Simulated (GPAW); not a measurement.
Consider SrOsO3 (Pm-3m).

```
Os Sr O
1.0
     3.99236    0.00000    0.00000
     0.00000    3.99236    0.00000
     0.00000    0.00000    3.99236
Os Sr O
1 1 3
Direct
  0.50000 0.50000 0.50000
  0.00000 0.00000 0.00000
  0.00000 0.50000 0.50000
  0.50000 0.00000 0.50000
  0.50000 0.50000 0.00000
```

Absorber: atom 3, with 2 Os at 2.00 Å (linear, site symmetry 4/mmm). Method: GPAW, LDA, excited-electron core hole (neutral cell), 10-atom cell with 5.6 Å between holes, 8×8×8 k points, dipole transitions, Gaussian full width 0.9 eV up to 4 eV, rising linearly to 3.5 eV at 25 eV, without spin-orbit coupling.

**Question.** What does the O K edge look like?

Main maxima up to 24 eV above the zero (height): 2.0 eV (0.89), 4.3 eV (2.88), 10.2 eV (1.53) and 18.1 eV (0.96). A K edge sees empty p states; the first features are O p mixed into the empty d states of the Os neighbours, and the broad ones above probably into the cations' higher empty bands. The total-energy difference is 534.46 eV. One term is added: -8.83 eV, since the hole is spin-paired here and a spin-polarised one costs that much less in the free atom (computed apart). The photon energy is then 525.63 eV. The functional leaves an error in such absolute values: in the free atom LDA prices this hole 4.1 eV below PBE (computed apart), and PBE is itself good to a few eV.

The O K spectrum (energy from the lowest empty level; intensity scaled to a mean of 1 over the first 20 eV):

| E (eV) | intensity |
| --- | --- |
| -2.0 | 0.00 |
| -1.5 | 0.00 |
| -1.0 | 0.00 |
| -0.5 | 0.06 |
| 0.0 | 0.31 |
| 0.5 | 0.53 |
| 1.0 | 0.64 |
| 1.5 | 0.78 |
| 2.0 | 0.89 |
| 2.5 | 0.83 |
| 3.0 | 1.08 |
| 3.5 | 1.77 |
| 4.0 | 2.64 |
| 4.5 | 2.83 |
| 5.0 | 2.32 |
| 5.5 | 1.54 |
| 6.0 | 0.78 |
| 6.5 | 0.47 |
| 7.0 | 0.49 |
| 7.5 | 0.66 |
| 8.0 | 0.97 |
| 8.5 | 1.23 |
| 9.0 | 1.32 |
| 9.5 | 1.39 |
| 10.0 | 1.50 |
| 10.5 | 1.50 |
| 11.0 | 1.33 |
| 11.5 | 1.12 |
| 12.0 | 0.94 |
| 12.5 | 0.74 |
| 13.0 | 0.54 |
| 13.5 | 0.39 |
| 14.0 | 0.31 |
| 14.5 | 0.32 |
| 15.0 | 0.38 |
| 15.5 | 0.49 |
| 16.0 | 0.62 |
| 16.5 | 0.74 |
| 17.0 | 0.85 |
| 17.5 | 0.93 |
| 18.0 | 0.96 |
| 18.5 | 0.94 |
| 19.0 | 0.87 |
| 19.5 | 0.77 |
| 20.0 | 0.67 |
| 20.5 | 0.58 |
| 21.0 | 0.51 |
| 21.5 | 0.46 |
| 22.0 | 0.42 |
| 22.5 | 0.39 |
| 23.0 | 0.38 |
| 23.5 | 0.39 |
| 24.0 | 0.41 |
| 24.5 | 0.45 |
| 25.0 | 0.50 |
| 25.5 | 0.55 |
| 26.0 | 0.61 |
| 26.5 | 0.68 |
| 27.0 | 0.75 |
| 27.5 | 0.82 |
| 28.0 | 0.89 |
| 28.5 | 0.97 |
| 29.0 | 1.03 |
| 29.5 | 1.08 |
| 30.0 | 1.12 |
| 30.5 | 1.14 |
| 31.0 | 1.14 |
| 31.5 | 1.13 |
| 32.0 | 1.11 |

The unit cell's mesh shows no gap over 0.35 eV. That is right for a metallic compound; for a small-gap or correlated insulator it would be the fault of the functional or of the assumed magnetic order, and the hole would be screened too well. The holes are only 5.6 Å apart, so the shape is probably not converged with cell size; no larger cell was run here. Lifetime broadening is put in by hand, and intensities beyond about 20 eV depend on it and on the partial waves; weight that the partial waves miss at high energy is lost. The structure is a computed Materials Project entry and may be a hypothetical form.

Wall times of the underlying runs (GPAW, LDA, SrOsO3, k-mesh 6×6×6, cutoff 500 eV), all on 4 MPI ranks of Intel Xeon Platinum 8488C (Sapphire Rapids), shared host:

| run | atoms | spectrum's k-mesh | empty bands | core hole | wall time |
| --- | --- | --- | --- | --- | --- |
| SCF | 5 | – | – | – | 10 s |
| core-level spectrum | 10 | 8×8×8 | 89 | XCH | 2.7 min |

[Banner, clock and machine lines of the logs are left out without a mark of their own.]

[Logs are printed without paths, hosts, clocks, repeated set-up lines and the standing remarks that a program may print on its own settings, such as how far it seeks lower states.]

[Hosts, paths, dates, database ids (printed as entryN), source tags and the programs' standing remarks are cut or masked in the printed files.]

[Lists of maxima count a maximum above −3 eV only where it reaches 4 % of the highest in the window and stands out from its surroundings by 2 % of it (1.5 % where it reaches 55 %); shoulders and weaker maxima are passed over, and of the rest the first, up to two pre-edge ones and the few strongest are named.]
